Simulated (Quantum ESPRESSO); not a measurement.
# FeAgO2: parallel and opposed starts, part 2 of 3

Wanted: the moments of FeAgO2 and the energy of each order that was tried.

Quantum ESPRESSO 7.5; LDA with U = 4.5 eV on Fe d (ortho-atomic projectors); plane waves with GBRV 1.5 LDA potentials, no spin-orbit coupling.

So far, absolute magnetization (μB): step 2 (run 1, typed as ferro ++) 10.0.

The database entry behind the starting cell has ideal inner coordinates that were not refined, so it need not match the best structure at ambient conditions.

## Step 3: Run 2, typed as antiferro +−

pw.in reads:

```
&CONTROL
  calculation = 'scf'
  prefix = 'pwscf'
  outdir = './tmp'
  pseudo_dir = './pseudo'
  disk_io = 'nowf'
/
&SYSTEM
  ibrav = 0
  celldm(1) = 8
  nat = 8
  ntyp = 4
  ecutwfc = 40
  ecutrho = 280
  nbnd = 60
  occupations = 'smearing'
  smearing = 'fd'
  degauss = 0.00367493
  nspin = 2
  starting_magnetization(1) = 0.25
  starting_magnetization(2) = -0.25
  starting_magnetization(3) = 0
  starting_magnetization(4) = 0
/
&ELECTRONS
  conv_thr = 1.6d-08
  electron_maxstep = 150
  mixing_beta = 0.3
/
ATOMIC_SPECIES
Fe1    55.8450 fe_lda_v1.5.uspp.F.UPF
Fe2    55.8450 fe_lda_v1.5.uspp.F.UPF
Ag    107.8682 ag_lda_v1.4.uspp.F.UPF
O      15.9990 o_lda_v1.2.uspp.F.UPF
CELL_PARAMETERS alat
   0.7178597115922    0.0000000000000    0.0000000000000
  -0.3589298557961    0.6216847465920    0.0000000000000
   0.0000000000000    0.0000000000000    2.9278944143421
ATOMIC_POSITIONS crystal
Fe1     0.0000000000    0.0000000000    0.0000000000
Fe2     0.0000000000    0.0000000000    0.5000000000
Ag      0.3333333333    0.6666666667    0.2500000000
Ag      0.6666666667    0.3333333333    0.7500000000
O       0.3333333333    0.6666666667    0.0833000000
O       0.6666666667    0.3333333333    0.5833000000
O       0.3333333333    0.6666666667    0.4167000000
O       0.6666666667    0.3333333333    0.9167000000
K_POINTS automatic
8 8 2 0 0 0
HUBBARD {ortho-atomic}
U Fe1-3d 4.5000
U Fe2-3d 4.5000
```

Run with:

```
$ OMP_NUM_THREADS=1 mpirun -n 4 pw.x -nk 4 -in pw.in > pw.out
```

Log:

```text
[banner, memory and clock lines left out]
Program PWSCF v.7.5 starts

     Message from routine setup:
     using ibrav=0 with symmetry is DISCOURAGED, use correct ibrav instead

     bravais-lattice index     =            0
     lattice parameter (alat)  =       8.0000  a.u.
     unit-cell volume          =     669.0139 (a.u.)^3
     number of atoms/cell      =            8
     number of atomic types    =            4
     number of electrons       =        94.00
     number of Kohn-Sham states=           60
     kinetic-energy cutoff     =      40.0000  Ry
     charge density cutoff     =     280.0000  Ry
     scf convergence threshold =      1.6E-08
     mixing beta               =       0.3000
     number of iterations used =            8  plain     mixing
     Exchange-correlation= SLA  PZ   NOGX NOGC
                           (   1   1   0   0   0   0   0)
     Hubbard projectors: ortho-atomic
     Hubbard parameters of DFT+U (Dudarev formulation) in eV:
     U(Fe1-3d) =  4.5000
     U(Fe2-3d) =  4.5000

     Internal variables: lda_plus_u =T, lda_plus_u_kind = 0

     Internal variables: orbital_resolved =F, hub_pot_fix =F, apply_U = F

     celldm(1)=   8.000000  celldm(2)=   0.000000  celldm(3)=   0.000000
     celldm(4)=   0.000000  celldm(5)=   0.000000  celldm(6)=   0.000000

     crystal axes: (cart. coord. in units of alat)
               a(1) = (   0.717860   0.000000   0.000000 )
               a(2) = (  -0.358930   0.621685   0.000000 )
               a(3) = (   0.000000   0.000000   2.927894 )

     reciprocal axes: (cart. coord. in units 2 pi/alat)
               b(1) = (  1.393030  0.804266 -0.000000 )
               b(2) = (  0.000000  1.608532  0.000000 )
               b(3) = (  0.000000 -0.000000  0.341542 )

     PseudoPot. # 1 for Fe read from file:
     fe_lda_v1.5.uspp.F.UPF
     Pseudo is Ultrasoft + core correction, Zval = 16.0

     PseudoPot. # 2 for Fe read from file:
     fe_lda_v1.5.uspp.F.UPF
     Pseudo is Ultrasoft + core correction, Zval = 16.0

     PseudoPot. # 3 for Ag read from file:
     ag_lda_v1.4.uspp.F.UPF
     Pseudo is Ultrasoft + core correction, Zval = 19.0

     PseudoPot. # 4 for O  read from file:
     o_lda_v1.2.uspp.F.UPF
     Pseudo is Ultrasoft + core correction, Zval =  6.0

     atomic species   valence    mass     pseudopotential
     Fe1              16.00    55.84500     Fe( 1.00)
     Fe2              16.00    55.84500     Fe( 1.00)
     Ag               19.00   107.86820     Ag( 1.00)
     O                 6.00    15.99900     O ( 1.00)

     Starting magnetic structure
     atomic species   magnetization
     Fe1             0.250
     Fe2            -0.250
     Ag              0.000
     O               0.000

     12 Sym. Ops., with inversion, found

   Cartesian axes

     site n.     atom                  positions (alat units)
         1        Fe1    tau(   1) = (   0.0000000   0.0000000   0.0000000  )
         2        Fe2    tau(   2) = (   0.0000000   0.0000000   1.4639472  )
         3        Ag     tau(   3) = (  -0.0000000   0.4144565   0.7319736  )
         4        Ag     tau(   4) = (   0.3589299   0.2072282   2.1959208  )
         5        O      tau(   5) = (  -0.0000000   0.4144565   0.2438936  )
         6        O      tau(   6) = (   0.3589299   0.2072282   1.7078408  )
         7        O      tau(   7) = (  -0.0000000   0.4144565   1.2200536  )
         8        O      tau(   8) = (   0.3589299   0.2072282   2.6840008  )

     number of k points=    20  Fermi-Dirac smearing, width (Ry)=  0.0037
                       cart. coord. in units 2pi/alat
        k(    1) = (   0.0000000   0.0000000   0.0000000), wk =   0.0078125
        k(    2) = (   0.0000000   0.0000000  -0.1707712), wk =   0.0078125
        k(    3) = (   0.0000000   0.2010665   0.0000000), wk =   0.0468750
        k(    4) = (   0.0000000   0.2010665  -0.1707712), wk =   0.0468750
        k(    5) = (   0.0000000   0.4021331   0.0000000), wk =   0.0468750
        [... 15 further k-points ...]

     Dense  grid:    53045 G-vectors     FFT dimensions: (  32,  32, 125)

     Smooth grid:    22877 G-vectors     FFT dimensions: (  24,  24,  96)

     Check: negative core charge=   -0.000025
     Generating pointlists ...
     new r_m :   0.1984 (alat units)  1.5869 (a.u.) for type    1
     new r_m :   0.1984 (alat units)  1.5869 (a.u.) for type    2
     new r_m :   0.2013 (alat units)  1.6107 (a.u.) for type    3
     new r_m :   0.1984 (alat units)  1.5869 (a.u.) for type    4

     Initial potential from superposition of free atoms

     starting charge      90.9999, renormalised to      94.0000

     STARTING HUBBARD OCCUPATIONS:

     =================== HUBBARD OCCUPATIONS ===================
     ------------------------ ATOM    1 ------------------------
     Tr[ns(  1)] (up, down, total) =   5.00000  0.00000  5.00000
     Atomic magnetic moment for atom   1 =   5.00000
     [... lines left out ...]
     ------------------------ ATOM    2 ------------------------
     Tr[ns(  2)] (up, down, total) =   0.00000  5.00000  5.00000
     Atomic magnetic moment for atom   2 =  -5.00000
     [... lines left out ...]
     Number of occupied Hubbard levels =   10.0000

     Atomic wfc used for Hubbard projectors are orthogonalized

     Starting wfcs are   68 randomized atomic wfcs

     Self-consistent Calculation

     iteration #  1     ecut=    40.00 Ry     beta= 0.30
     Davidson diagonalization with overlap
     ethr =  1.00E-02,  avg # of iterations =  2.2

     =================== HUBBARD OCCUPATIONS ===================
     ------------------------ ATOM    1 ------------------------
     Tr[ns(  1)] (up, down, total) =   4.96136  4.70230  9.66365
     Atomic magnetic moment for atom   1 =   0.25906
     [... lines left out ...]
     ------------------------ ATOM    2 ------------------------
     Tr[ns(  2)] (up, down, total) =   4.70232  4.96138  9.66371
     Atomic magnetic moment for atom   2 =  -0.25906
     [... lines left out ...]
     Number of occupied Hubbard levels =   19.3274

     total energy              =   -1187.22924098 Ry
     estimated scf accuracy    <      79.55627216 Ry

     total magnetization       =     0.00 Bohr mag/cell
     absolute magnetization    =     1.28 Bohr mag/cell

     iteration #  2     ecut=    40.00 Ry     beta= 0.30
     Davidson diagonalization with overlap
     ethr =  1.00E-02,  avg # of iterations =  4.5

     total energy              =   -1212.26110881 Ry
     estimated scf accuracy    <     189.12398664 Ry

     total magnetization       =     0.00 Bohr mag/cell
     absolute magnetization    =     0.30 Bohr mag/cell

     [... further iterations left out ...]

     iteration # 22     ecut=    40.00 Ry     beta= 0.30
     Davidson diagonalization with overlap
     ethr =  1.78E-09,  avg # of iterations =  2.3

     total energy              =   -1220.78734913 Ry
     estimated scf accuracy    <       0.00000015 Ry

     total magnetization       =    -0.00 Bohr mag/cell
     absolute magnetization    =     9.83 Bohr mag/cell

     iteration # 23     ecut=    40.00 Ry     beta= 0.30
     Davidson diagonalization with overlap
     ethr =  1.59E-10,  avg # of iterations =  2.0

     Magnetic moment per site  (integrated on atomic sphere of radius R)
     atom   1 (R=0.198)  charge= 13.0798  magn=  3.9644
     atom   2 (R=0.198)  charge= 13.0783  magn= -3.9639
     atom   3 (R=0.201)  charge= 15.3271  magn= -0.0000
     atom   4 (R=0.201)  charge= 15.3271  magn= -0.0000
     atom   5 (R=0.198)  charge=  5.5556  magn=  0.2803
     atom   6 (R=0.198)  charge=  5.5547  magn= -0.2803
     atom   7 (R=0.198)  charge=  5.5547  magn= -0.2803
     atom   8 (R=0.198)  charge=  5.5556  magn=  0.2803

     End of self-consistent calculation

     =================== HUBBARD OCCUPATIONS ===================
     ------------------------ ATOM    1 ------------------------
     Tr[ns(  1)] (up, down, total) =   4.97781  0.73459  5.71239
     Atomic magnetic moment for atom   1 =   4.24322
     [... lines left out ...]
     ------------------------ ATOM    2 ------------------------
     Tr[ns(  2)] (up, down, total) =   0.73459  4.97781  5.71240
     Atomic magnetic moment for atom   2 =  -4.24322
     [... lines left out ...]
     Number of occupied Hubbard levels =   11.4248

     [... lines left out ...]
     the Fermi energy is    11.7616 ev

!    total energy              =   -1220.78734915 Ry
     estimated scf accuracy    <          6.8E-09 Ry
     smearing contrib. (-TS)   =      -0.00000006 Ry
     internal energy E=F+TS    =   -1220.78734908 Ry

     The total energy is F=E-TS. E is the sum of the following terms:
     one-electron contribution =    -637.31707882 Ry
     hartree contribution      =     359.95989393 Ry
     xc contribution           =    -143.45126849 Ry
     ewald contribution        =    -800.17791989 Ry
     Hubbard energy            =       0.19902418 Ry

     total magnetization       =    -0.00 Bohr mag/cell
     absolute magnetization    =     9.83 Bohr mag/cell

     convergence has been achieved in  23 iterations
```

Run time: 59 s. Hardware: 4 MPI ranks of Intel Xeon Platinum 8375C at 2.90GHz (Ice Lake), shared host; peak memory 0.71 GiB.

Spin moment in the atom's sphere by atom:

```tsv
atom	spin moment in the atom's sphere (μB)
Fe1	3.96
Fe2	-3.96
Ag3	0.00
Ag4	0.00
O5	0.28
O6	-0.28
O7	-0.28
O8	0.28
```

This step gave:

| Property | Result |
| --- | --- |
| smearing term TS | 8.40e-7 eV |
| magnetization | 0 μB |
| absolute magnetization | 9.83 μB |
| final state | antiferromagnetic |

## Step 4: Energies of the orders

An order is kept where moments of 0.15 μB or more survive with the typed signs; meshes match where a doubled cell samples the same k points as the first cell.

Orders:

```tsv
start	final state	typed order kept	energy over the lowest (meV a seeded atom)	largest site moment (μB)	net moment (μB a cell of the first run)	mesh matched	CPU time (s)
ferro ++	ferromagnetic	yes	8.688	3.968	10	yes	208
antiferro +-	antiferromagnetic	yes	0	3.964	0	yes	236.8
```

## Step 5: The lowest state again, with its states saved

Edit pw.in of step 3 so:

```diff
@@ -5,3 +5,3 @@
   pseudo_dir = './pseudo'
-  disk_io = 'nowf'
+  disk_io = 'low'
 /
@@ -14,3 +14,3 @@
   ecutrho = 280
-  nbnd = 60
+  nbnd = 64
   occupations = 'smearing'
```

Log:

```text
     [... lines left out ...]
Program PWSCF v.7.5 starts
     [... lines left out ...]
     number of atoms/cell      =            8
     [... lines left out ...]
     number of electrons       =        94.00
     number of Kohn-Sham states=           64
     kinetic-energy cutoff     =      40.0000  Ry
     charge density cutoff     =     280.0000  Ry
     scf convergence threshold =      1.6E-08
     [... lines left out ...]
     12 Sym. Ops., with inversion, found
     [... lines left out ...]
     number of k points=    20  Fermi-Dirac smearing, width (Ry)=  0.0037
     [... lines left out ...]
     iteration # 25     ecut=    40.00 Ry     beta= 0.30
     [... lines left out ...]
     Magnetic moment per site  (integrated on atomic sphere of radius R)
     atom   1 (R=0.198)  charge= 13.0798  magn=  3.9644
     atom   2 (R=0.198)  charge= 13.0782  magn= -3.9639
     atom   3 (R=0.201)  charge= 15.3271  magn=  0.0000
     atom   4 (R=0.201)  charge= 15.3271  magn=  0.0000
     atom   5 (R=0.198)  charge=  5.5556  magn=  0.2803
     atom   6 (R=0.198)  charge=  5.5547  magn= -0.2804
     atom   7 (R=0.198)  charge=  5.5547  magn= -0.2804
     atom   8 (R=0.198)  charge=  5.5556  magn=  0.2803
     [... lines left out ...]
     Tr[ns(  1)] (up, down, total) =   4.97781  0.73456  5.71237
     [... lines left out ...]
     Tr[ns(  2)] (up, down, total) =   0.73457  4.97781  5.71238
     [... lines left out ...]
     the Fermi energy is    11.7617 ev
!    total energy              =   -1220.78734915 Ry
     estimated scf accuracy    <          3.5E-09 Ry
     smearing contrib. (-TS)   =      -0.00000006 Ry
     [... lines left out ...]
     total magnetization       =    -0.00 Bohr mag/cell
     absolute magnetization    =     9.83 Bohr mag/cell
     convergence has been achieved in  25 iterations
```

Wall time 67 s (4 MPI ranks); peak memory 0.75 GiB; 4.5 min of CPU time.

Numbers from this step:

```
smearing term TS       : 8.40e-7 eV
magnetization          : 0 μB
absolute magnetization : 9.831 μB
final state            : antiferromagnetic
largest moment         : 3.964 μB
```

(Continued in part 3 of 3.)

[Logs and program files are shortened in this print: banners, set-up blocks, solver, clock and traceback lines can be left out without a mark of their own.]

[Logs are printed without paths, hosts, clocks, repeated set-up lines and the standing remarks that a program may print on its own settings, such as how far it seeks lower states.]

[Hosts, paths, dates, database ids (printed as entryN), source tags and the programs' standing remarks are cut or masked in the printed files.]

[Where a cell is said to come from a database of computed structures, the database is the Materials Project.]
